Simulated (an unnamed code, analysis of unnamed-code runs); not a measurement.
## The self-interstitial Zn_i (6-fold void) in Li2ZnCl4 (Fd-3m) at charge 0

Wanted: the geometry of Zn_i (6-fold void) at charge 0 in Li2ZnCl4 (Fd-3m), and the states that it brings. We take a cell of 56 host atoms with 1 Zn put in.

Main program and level: unnamed code; plane-wave PAW DFT, PBEsol; relaxation and single points of a defect supercell.

**1. Starting point**

The cell holds 57 atoms: 16 Li, 9 Zn and 32 Cl. Cell: a = 10.232 Å, b = 10.232 Å, c = 10.232 Å, α = 90.0°, β = 90.0°, γ = 90.0°. It derives from Li2ZnCl4 (space group Fd-3m). Nearest the centre at fractional (0.500, 0.500, 0.753): Zn57 at 0.00 Å, Cl26 at 2.22 Å, Cl51 at 2.22 Å, Cl29 at 2.22 Å, Cl48 at 2.22 Å, Li12 at 2.23 Å, Li1 at 2.23 Å, Zn20 at 2.52 Å.

The host's dielectric constants go in as inputs: 3.24 for the electrons alone, 8.04 with the ions, from a response run on this crystal (DFPT, PBEsol) at that run's own cell.

The cell's shortest repeat is 10.2 Å.

**2. Relaxation, PBEsol**

Random displacements of about 0.05 Å break the site symmetry at the start, so that the relaxation can reach a distorted minimum if there is one. Forces are taken at the zone centre alone.

q0.relax_smeared/input.yaml reads:

```yaml
crystal:
  lattice:
    - [10.23227833, 0.0, 0.0]
    - [0.0, 10.23227833, 0.0]
    - [0.0, 0.0, 10.23227833]
  atoms:
    - { symbol: Li, position: [0.375, 0.375, 0.625] }
    - { symbol: Li, position: [0.375, 0.875, 0.125] }
    - { symbol: Li, position: [0.875, 0.375, 0.125] }
    - { symbol: Li, position: [0.875, 0.875, 0.625] }
    - { symbol: Li, position: [0.375, 0.125, 0.875] }
    - { symbol: Li, position: [0.375, 0.625, 0.375] }
    - { symbol: Li, position: [0.875, 0.125, 0.375] }
    - { symbol: Li, position: [0.875, 0.625, 0.875] }
    - { symbol: Li, position: [0.125, 0.125, 0.625] }
    - { symbol: Li, position: [0.125, 0.625, 0.125] }
    - { symbol: Li, position: [0.625, 0.125, 0.125] }
    - { symbol: Li, position: [0.625, 0.625, 0.625] }
    - { symbol: Li, position: [0.125, 0.375, 0.875] }
    - { symbol: Li, position: [0.125, 0.875, 0.375] }
    - { symbol: Li, position: [0.625, 0.375, 0.375] }
    - { symbol: Li, position: [0.625, 0.875, 0.875] }
    - { symbol: Zn, position: [0.0, 0.0, 0.0] }
    - { symbol: Zn, position: [0.0, 0.5, 0.5] }
    - { symbol: Zn, position: [0.5, 0.0, 0.5] }
    - { symbol: Zn, position: [0.5, 0.5, 0.0] }
    - { symbol: Zn, position: [0.25, 0.25, 0.25] }
    - { symbol: Zn, position: [0.25, 0.75, 0.75] }
    - { symbol: Zn, position: [0.75, 0.25, 0.75] }
    - { symbol: Zn, position: [0.75, 0.75, 0.25] }
    - { symbol: Cl, position: [0.37837204, 0.12162796, 0.12162796] }
    - { symbol: Cl, position: [0.37837204, 0.62162796, 0.62162796] }
    - { symbol: Cl, position: [0.87837204, 0.12162796, 0.62162796] }
    - { symbol: Cl, position: [0.87837204, 0.62162796, 0.12162796] }
    - { symbol: Cl, position: [0.37162796, 0.37162796, 0.87162796] }
    - { symbol: Cl, position: [0.37162796, 0.87162796, 0.37162796] }
    - { symbol: Cl, position: [0.87162796, 0.37162796, 0.37162796] }
    - { symbol: Cl, position: [0.87162796, 0.87162796, 0.87162796] }
    - { symbol: Cl, position: [0.37837204, 0.37837204, 0.37837204] }
    - { symbol: Cl, position: [0.37837204, 0.87837204, 0.87837204] }
    - { symbol: Cl, position: [0.87837204, 0.37837204, 0.87837204] }
    - { symbol: Cl, position: [0.87837204, 0.87837204, 0.37837204] }
    - { symbol: Cl, position: [0.37162796, 0.12837204, 0.62837204] }
    - { symbol: Cl, position: [0.37162796, 0.62837204, 0.12837204] }
    - { symbol: Cl, position: [0.87162796, 0.12837204, 0.12837204] }
    - { symbol: Cl, position: [0.87162796, 0.62837204, 0.62837204] }
    - { symbol: Cl, position: [0.12837204, 0.37162796, 0.62837204] }
    - { symbol: Cl, position: [0.12837204, 0.87162796, 0.12837204] }
    - { symbol: Cl, position: [0.62837204, 0.37162796, 0.12837204] }
    - { symbol: Cl, position: [0.62837204, 0.87162796, 0.62837204] }
    - { symbol: Cl, position: [0.12837204, 0.12837204, 0.87162796] }
    - { symbol: Cl, position: [0.12837204, 0.62837204, 0.37162796] }
    - { symbol: Cl, position: [0.62837204, 0.12837204, 0.37162796] }
    - { symbol: Cl, position: [0.62837204, 0.62837204, 0.87162796] }
    - { symbol: Cl, position: [0.12162796, 0.37837204, 0.12162796] }
    - { symbol: Cl, position: [0.12162796, 0.87837204, 0.62162796] }
    - { symbol: Cl, position: [0.62162796, 0.37837204, 0.62162796] }
    - { symbol: Cl, position: [0.62162796, 0.87837204, 0.12162796] }
    - { symbol: Cl, position: [0.12162796, 0.12162796, 0.37837204] }
    - { symbol: Cl, position: [0.12162796, 0.62162796, 0.87837204] }
    - { symbol: Cl, position: [0.62162796, 0.12162796, 0.87837204] }
    - { symbol: Cl, position: [0.62162796, 0.62162796, 0.37837204] }
  supercell: [1, 1, 1]
  defects: [{ interstitial: { symbol: Zn, position: [0.5, 0.5, 0.753276] } }]
basis:
  ecutwfc: 420
  xc_grid: 2
hamiltonian:
  xc: pbesol
  pseudopotentials: { kind: paw, paw: { folder: soft_1 }, xc_functional: pbe }
kpoints:
  mp_grid: { grid: [1, 1, 1] }
scf:
  occupations: { method: fermi_dirac, width: 0.01 }
  max_iter: 80
output:
  forces: true
  charged_corrections: { epsilon: 3.24, static_epsilon: 8.04 }
relax:
  f_tol: 0.01
  max_steps: 80
  random_displacement: { amplitude: 0.05, seed: 5661 }
checkpoint:
  write: "../q0.relax_smeared.run"
  compress: false
  write_wavefunctions: true
  write_every: 100000
```

On the command line:

```bash
$ dft run input.yaml --threads 4 --pin off --max-ram 7536MiB --backend cpu --events-out ev --progress --plain --runs-dir out
```

Numbers of over 12 decimals in the logs are rounded to 6 here.

The program printed:

```text
[... repeated set-up lines and file paths are left out, and long positions are rounded to six places ...]
Engine: dft, aarch64-unknown-linux-gnu
Pseudopotentials: kind: paw
Pseudopotential: Li, paw, valence charge 3, recommended cutoff 420 eV (normal), soft_1/Li.paw
Pseudopotential: Zn, paw, valence charge 12, recommended cutoff 420 eV (normal), soft_1/Zn.paw
Pseudopotential: Cl, paw, valence charge 7, recommended cutoff 420 eV (normal), soft_1/Cl.paw
Functional definition: PBEsol
  exchange = pbesol_x
  correlation = pbesol_c
Crystal: 57 atoms, lattice volume = 1071.315 Å³
Basis set: ecut = 420 eV, 20863 PW (Γ), exchange–correlation on 144×144×144 points (8 copies of the dense FFT grid, shifted against one another)
Bands: 247, of which v1, the nominal top of the filled ones, is band 190 counted from 1 (189 counted from 0)
Symmetry: 1 space group operations
k-points: 1
Non-local potential: Li, projectors of the file, l = 0: 3, l = 1: 2, l = 2: 1
Non-local potential: Zn, projectors of the file, l = 0: 2, l = 1: 2, l = 2: 3, l = 3: 1
Non-local potential: Cl, projectors of the file, l = 0: 2, l = 1: 2, l = 2: 1
PAW form: soft (Blöchl's): semilocal exchange-correlation on the pseudo side does not see the compensation charge
PAW frozen core: Zn, regenerated for the run's functional, and the local potential with it (the file was generated under x = pbe(κ = 0.804, μ = 0.219515), c = pbe(β = 0.066725))
PAW frozen core: Cl, regenerated for the run's functional, and the local potential with it (the file was generated under x = pbe(κ = 0.804, μ = 0.219515), c = pbe(β = 0.066725))
PAW one-centre angular grid: Li, 110 points (default); XC on 64 Gauss nodes
PAW one-centre angular grid: Zn, 590 points (default); XC on 64 Gauss nodes
PAW one-centre angular grid: Cl, 110 points (default); XC on 64 Gauss nodes
Initial density: superposition of atomic densities (chi_scale 0.1, normalization cell, long waves kept (reshape's long-wave potential 0.45 eV rms))
Initial wavefunctions: pseudopotential atomic-orbital guess
Functional: x = pbesol(κ = 0.804, μ = 0.123457), c = pbesol(β = 0.046)
SCF iter   1: F=—  HF=-66821.832623 eV  |F-HF|=—  |Δ(HF+E_count)|=         —  Δρ=8.77e-2  dr2=6.19e1  ethr=3.10e-3  ⟨swp⟩=7.0  Hψ=1263  notcnv=0  defer=48
preconditioner: auto → Resta (q_TF=auto, 2.295 Å⁻¹)  ε∞=3.4  [insulator: Δε(μ)=0.346 eV  Ē_g=13.627 eV  σ=0.010 eV  W_gap=1.00  n_scr=202 (ndim 8)  ℏωp=21.2 eV  f_vac=0.000  D(μ)=0.00/eV (n_scr^D=0)  ε∞_Penn≈3.4]
SCF iter   2: F=—  HF=-66803.072224 eV  |F-HF|=—  |Δ(HF+E_count)|=    1.88e1  Δρ=1.49e-2  dr2=3.17e0  ethr=3.10e-3  ⟨swp⟩=4.0  Hψ=710  notcnv=0  defer=52
SCF iter   3: F=—  HF=-66801.089947 eV  |F-HF|=—  |Δ(HF+E_count)|=    1.98e0  Δρ=1.07e-2  dr2=1.49e0  ethr=8.34e-4  ⟨swp⟩=3.0  Hψ=468  notcnv=0  defer=52
SCF iter   4: F=—  HF=-66800.961505 eV  |F-HF|=—  |Δ(HF+E_count)|=   1.28e-1  Δρ=6.45e-3  dr2=2.47e-1  ethr=3.93e-4  ⟨swp⟩=5.0  Hψ=349  notcnv=0  defer=52
SCF iter   5: F=—  HF=-66801.120351 eV  |F-HF|=—  |Δ(HF+E_count)|=   1.59e-1  Δρ=4.50e-3  dr2=1.27e-1  ethr=6.51e-5  ⟨swp⟩=3.0  Hψ=437  notcnv=0  defer=52
SCF iter   6: F=—  HF=-66801.068993 eV  |F-HF|=—  |Δ(HF+E_count)|=   5.14e-2  Δρ=1.53e-3  dr2=1.40e-2  ethr=3.34e-5  ⟨swp⟩=5.0  Hψ=490  notcnv=0  defer=52
SCF iter   7: F=—  HF=-66801.066250 eV  |F-HF|=—  |Δ(HF+E_count)|=   2.74e-3  Δρ=4.11e-4  dr2=1.26e-3  ethr=3.69e-6  ⟨swp⟩=3.0  Hψ=343  notcnv=0  defer=52
SCF iter   8: F=—  HF=-66801.069355 eV  |F-HF|=—  |Δ(HF+E_count)|=   3.11e-3  Δρ=1.12e-4  dr2=2.41e-4  ethr=3.33e-7  ⟨swp⟩=2.0  Hψ=394  notcnv=0  defer=52
SCF iter   9: F=—  HF=-66801.069465 eV  |F-HF|=—  |Δ(HF+E_count)|=   1.10e-4  Δρ=5.86e-5  dr2=2.50e-5  ethr=6.35e-8  ⟨swp⟩=2.0  Hψ=337  notcnv=0  defer=52
SCF iter  10: F=—  HF=-66801.069464 eV  |F-HF|=—  |Δ(HF+E_count)|=   1.01e-6  Δρ=1.96e-5  dr2=2.68e-6  ethr=6.58e-9  ⟨swp⟩=2.0  Hψ=337  notcnv=0  defer=52
SCF iter  11: F=-66801.069465 eV  HF=-66801.069465 eV  |F-HF|=5.17e-7  |Δ(HF+E_count)|=   9.81e-7  Δρ=8.22e-6  dr2=5.55e-7  ethr=6.58e-10  ⟨swp⟩=5.0  Hψ=760  notcnv=0
SCF 1 converged in 11 iterations: F = -66801.069465 eV  dr2 = 5.55e-7
  greatest PAW one-centre occupation: 1.000 electrons in one spin orbital (limit 2), on the Li atom at site 11 (counted from 0), in its partial waves of l = 0
relax step   1: F+E_penalty+E_count = -66801.06946535 eV  Δ(F+E_penalty+E_count) = +0.000e0 eV  max|allowed force component| = 2.109e0 eV/Å  Δτ_max = 0.0000 Å  (11 SCF iters, dr2 threshold 2.50e-6 eV, accepted)
[... the SCF cycles and remarks between the steps are left out from here to the last step ...]
relax step   2: F+E_penalty+E_count = -66802.61364612 eV  Δ(F+E_penalty+E_count) = -1.544e0 eV  max|allowed force component| = 1.276e0 eV/Å  Δτ_max = 0.1727 Å  (6 SCF iters, dr2 threshold 1.00e-4 eV, accepted)
relax step   3: F+E_penalty+E_count = -66803.57774678 eV  Δ(F+E_penalty+E_count) = -9.641e-1 eV  max|allowed force component| = 1.276e0 eV/Å  Δτ_max = 0.2000 Å  (7 SCF iters, dr2 threshold 1.00e-4 eV, accepted)
relax step   4: F+E_penalty+E_count = -66804.30110636 eV  Δ(F+E_penalty+E_count) = -7.234e-1 eV  max|allowed force component| = 1.125e0 eV/Å  Δτ_max = 0.1932 Å  (6 SCF iters, dr2 threshold 1.00e-4 eV, accepted)
relax step   5: F+E_penalty+E_count = -66804.72575155 eV  Δ(F+E_penalty+E_count) = -4.246e-1 eV  max|allowed force component| = 7.520e-1 eV/Å  Δτ_max = 0.1948 Å  (6 SCF iters, dr2 threshold 1.00e-4 eV, accepted)
relax step   6: F+E_penalty+E_count = -66804.88277223 eV  Δ(F+E_penalty+E_count) = -1.570e-1 eV  max|allowed force component| = 2.412e-1 eV/Å  Δτ_max = 0.2000 Å  (6 SCF iters, dr2 threshold 1.00e-4 eV, accepted)
relax step   7: F+E_penalty+E_count = -66804.82442887 eV  Δ(F+E_penalty+E_count) = +5.834e-2 eV  max|allowed force component| = 3.034e-1 eV/Å  Δτ_max = 0.1234 Å  (7 SCF iters, dr2 threshold 5.98e-6 eV, rejected (line search))
relax step   8: F+E_penalty+E_count = -66804.92906681 eV  Δ(F+E_penalty+E_count) = -4.629e-2 eV  max|allowed force component| = 7.219e-2 eV/Å  Δτ_max = 0.0617 Å  (9 SCF iters, accepted)
relax step   9: F+E_penalty+E_count = -66804.93776341 eV  Δ(F+E_penalty+E_count) = -8.697e-3 eV  max|allowed force component| = 7.127e-2 eV/Å  Δτ_max = 0.0624 Å  (8 SCF iters, dr2 threshold 4.67e-7 eV, accepted)
relax step  10: F+E_penalty+E_count = -66804.93932397 eV  Δ(F+E_penalty+E_count) = -1.561e-3 eV  max|allowed force component| = 2.163e-2 eV/Å  Δτ_max = 0.0164 Å  (6 SCF iters, dr2 threshold 4.55e-7 eV, accepted)
relax step  11: F+E_penalty+E_count = -66804.93940910 eV  Δ(F+E_penalty+E_count) = -8.514e-5 eV  max|allowed force component| = 1.070e-2 eV/Å  Δτ_max = 0.0098 Å  (6 SCF iters, accepted)
SCF iter   1: F=—  HF=-66804.937974 eV  |F-HF|=—  |Δ(HF+E_count)|=         —  Δρ=1.47e-4  dr2=1.70e-4  ethr=6.91e-7  ⟨swp⟩=5.0  Hψ=673  notcnv=0  defer=49
SCF iter   2: F=—  HF=-66804.937954 eV  |F-HF|=—  |Δ(HF+E_count)|=   1.92e-5  Δρ=7.71e-5  dr2=4.43e-5  ethr=4.46e-8  ⟨swp⟩=2.0  Hψ=286  notcnv=0  defer=50
SCF iter   3: F=—  HF=-66804.939468 eV  |F-HF|=—  |Δ(HF+E_count)|=   1.51e-3  Δρ=2.41e-5  dr2=3.75e-6  ethr=1.17e-8  ⟨swp⟩=2.0  Hψ=386  notcnv=0  defer=50
SCF iter   4: F=—  HF=-66804.939466 eV  |F-HF|=—  |Δ(HF+E_count)|=   1.26e-6  Δρ=9.57e-6  dr2=8.30e-7  ethr=9.88e-10  ⟨swp⟩=2.0  Hψ=338  notcnv=0  defer=50
SCF iter   5: F=-66804.939466 eV  HF=-66804.939466 eV  |F-HF|=3.77e-8  |Δ(HF+E_count)|=   3.91e-8  Δρ=2.57e-6  dr2=9.50e-8  ethr=2.63e-11  ⟨swp⟩=3.0  Hψ=930  notcnv=0
SCF 12 converged in 5 iterations: F = -66804.939466 eV  dr2 = 9.50e-8
relax step  12: F+E_penalty+E_count = -66804.93946639 eV  Δ(F+E_penalty+E_count) = -5.728e-5 eV  max|allowed force component| = 3.568e-3 eV/Å  Δτ_max = 0.0049 Å  (5 SCF iters, accepted)
NSCF: frozen V_eff on 1 k-points
the band table was solved once a step of the walk had ended and its energy, with any forces and stress, was formed, with the checks that follow a solve (1197 applications of the Hamiltonian). They found nothing against the state; [...]
SCF converged after 5 iterations
Free energy (F): -66804.939466 eV
Harris-Foulkes:  -66804.939466 eV  (|F-HF|=3.77e-8)
Internal energy: -66804.939466 eV  (E = F + TS)
E sigma→0 (E₀):  -66804.939466 eV
Fermi energy:    5.651449 eV
--- Per-component energies (eV) ---
  E_band       = -2047.492896
  E_kinetic    = 6494.112618
  E_local      = -30441.347757  (includes V_loc(G=0)·N_el)
  E_nonlocal   = 8113.511041
  E_hartree    = 11159.519926
  E_xc         = -4253.305505
  E_vxc        = -4369.737854  (∫ρ·V_xc dr)
  E_paw        = -37648.781835  (= ΣΔE_a)
  E_vpaw       = -4163.073751  (= ΣTr[D̂ρ^β])
  E_aug_tail   = 0.005301  (compensation charges beyond the density's cutoff)
  E_ewald      = -20238.339289
  E_core_change = 9.686033  (= ΣΔE_core)
  E_smearing   = -0.000000  (= −TS)
  E_closure    = 0.000000  (closes the sum)
  Σ components = -66804.939466   (vs F -66804.939466, Δ=0.00e0)
--- Forces (eV/Å), atoms counted from 1 ---
  atom   1  Li    -0.00001496     0.00008247     0.00036122
  atom   2  Li    -0.00009683     0.00010153     0.00025748
  [... 9 atoms left out ...]
  atom  12  Li     0.00024319     0.00033283    -0.00020793
  [... 7 atoms left out ...]
  atom  20  Zn    -0.00039187    -0.00021536     0.00320236
  [... 1 atom left out ...]
  atom  22  Zn    -0.00047623     0.00055102    -0.00015299
  atom  23  Zn     0.00069849    -0.00059615     0.00002141
  [... 2 atoms left out ...]
  atom  26  Cl    -0.00031686     0.00014316     0.00044339
  [... 2 atoms left out ...]
  atom  29  Cl     0.00001959     0.00019539     0.00016133
  [... 18 atoms left out ...]
  atom  48  Cl     0.00021774     0.00040905    -0.00024433
  [... 2 atoms left out ...]
  atom  51  Cl     0.00013188    -0.00027763     0.00068274
  [... 5 atoms left out ...]
  atom  57  Zn    -0.00020789    -0.00074632    -0.00356815
  max |Σ_I F_I| component: 5.11e-5 eV/Å
--- Band table (eV) ---
  k-point 0: bands = ["-40.5244", "-40.5236", "-40.4987", "-40.4981", [... 239 left out ...] "12.0385", "12.0435", "12.1408", "12.1783"]
--- Relaxed structure (12 steps of the walk, 11 accepted, 0 SCFs on fresh bases) ---
  F+E_penalty+E_count = -66804.93946639 eV   max|allowed force component| = 3.568e-3 eV/Å
  atoms:
    - { symbol: Li, position: [0.343097, 0.343169, 0.604114] }
    - { symbol: Li, position: [0.375377, 0.874032, 0.128632] }
    [... 9 atoms left out ...]
    - { symbol: Li, position: [0.656571, 0.656646, 0.604165] }
    [... 7 atoms left out ...]
    - { symbol: Zn, position: [0.499835, 0.499971, 0.036952] }
    [... 1 atom left out ...]
    - { symbol: Zn, position: [0.246332, 0.753454, 0.756906] }
    - { symbol: Zn, position: [0.753262, 0.246521, 0.756878] }
    [... 2 atoms left out ...]
    - { symbol: Cl, position: [0.383285, 0.616518, 0.637801] }
    [... 2 atoms left out ...]
    - { symbol: Cl, position: [0.331192, 0.331310, 0.831992] }
    [... 18 atoms left out ...]
    - { symbol: Cl, position: [0.668472, 0.668589, 0.832041] }
    [... 2 atoms left out ...]
    - { symbol: Cl, position: [0.616332, 0.383469, 0.637790] }
    [... 5 atoms left out ...]
    - { symbol: Zn, position: [0.499742, 0.500043, 0.815704] }
```

Elapsed: 82 s, on 4 threads of Arm Neoverse V1, shared host; peak memory 1.1 GiB.

Step by step:

```csv
step,energy less that of the first step (eV),largest force component (eV/Å)
1,0.0000,2.1094
2,-1.5442,1.2764
3,-2.5083,1.2764
4,-3.2316,1.1247
5,-3.6563,0.7520
6,-3.8133,0.2412
7,-3.7550,0.3034
8,-3.8596,0.0722
9,-3.8683,0.0713
10,-3.8699,0.0216
11,-3.8699,0.0107
12,-3.8700,0.0036
```

Relaxation step 7 was tried and not accepted.

The atoms that moved most (Å, from the sites as typed, ahead of the random displacement, the mean shift of all atoms taken out):

```csv
atom,dx,dy,dz,length
Cl29,-0.412,-0.412,-0.409,0.712
Cl48,0.412,0.412,-0.409,0.712
Zn57,-0.001,0.001,0.635,0.635
Li1,-0.325,-0.325,-0.217,0.508
Li12,0.325,0.324,-0.217,0.508
Zn20,0.000,0.000,0.375,0.375
Cl38,-0.084,0.084,0.234,0.262
Cl43,0.084,-0.084,0.234,0.262
```

The largest force component ends at 0.0036 eV/Å, within the tolerance of 0.01 eV/Å. The energy fell by 3.87 eV, counted from the randomly displaced start.

Neighbours of Zn57 at the end:

```csv
atom,distance (Å)
Zn20,2.264
Cl48,2.446
Cl29,2.446
Cl26,2.481
Cl51,2.482
Li12,3.135
Li1,3.136
Zn22,3.716
Zn23,3.718
```

(Continued in part 2 of 2.)

[Logs are printed without paths, hosts, clocks, repeated set-up lines and the standing remarks that a program may print on its own settings, such as how far it seeks lower states.]

[Hosts, paths, dates, database ids (printed as entryN), source tags and the programs' standing remarks are cut or masked in the printed files.]

[A defect's name tells the site on which it was built; relaxed atoms can leave that site.]

[For some hosts the program warned that the k-mesh of the response run may be too coarse for force constants and the static dielectric constant; such warnings are not shown here.]
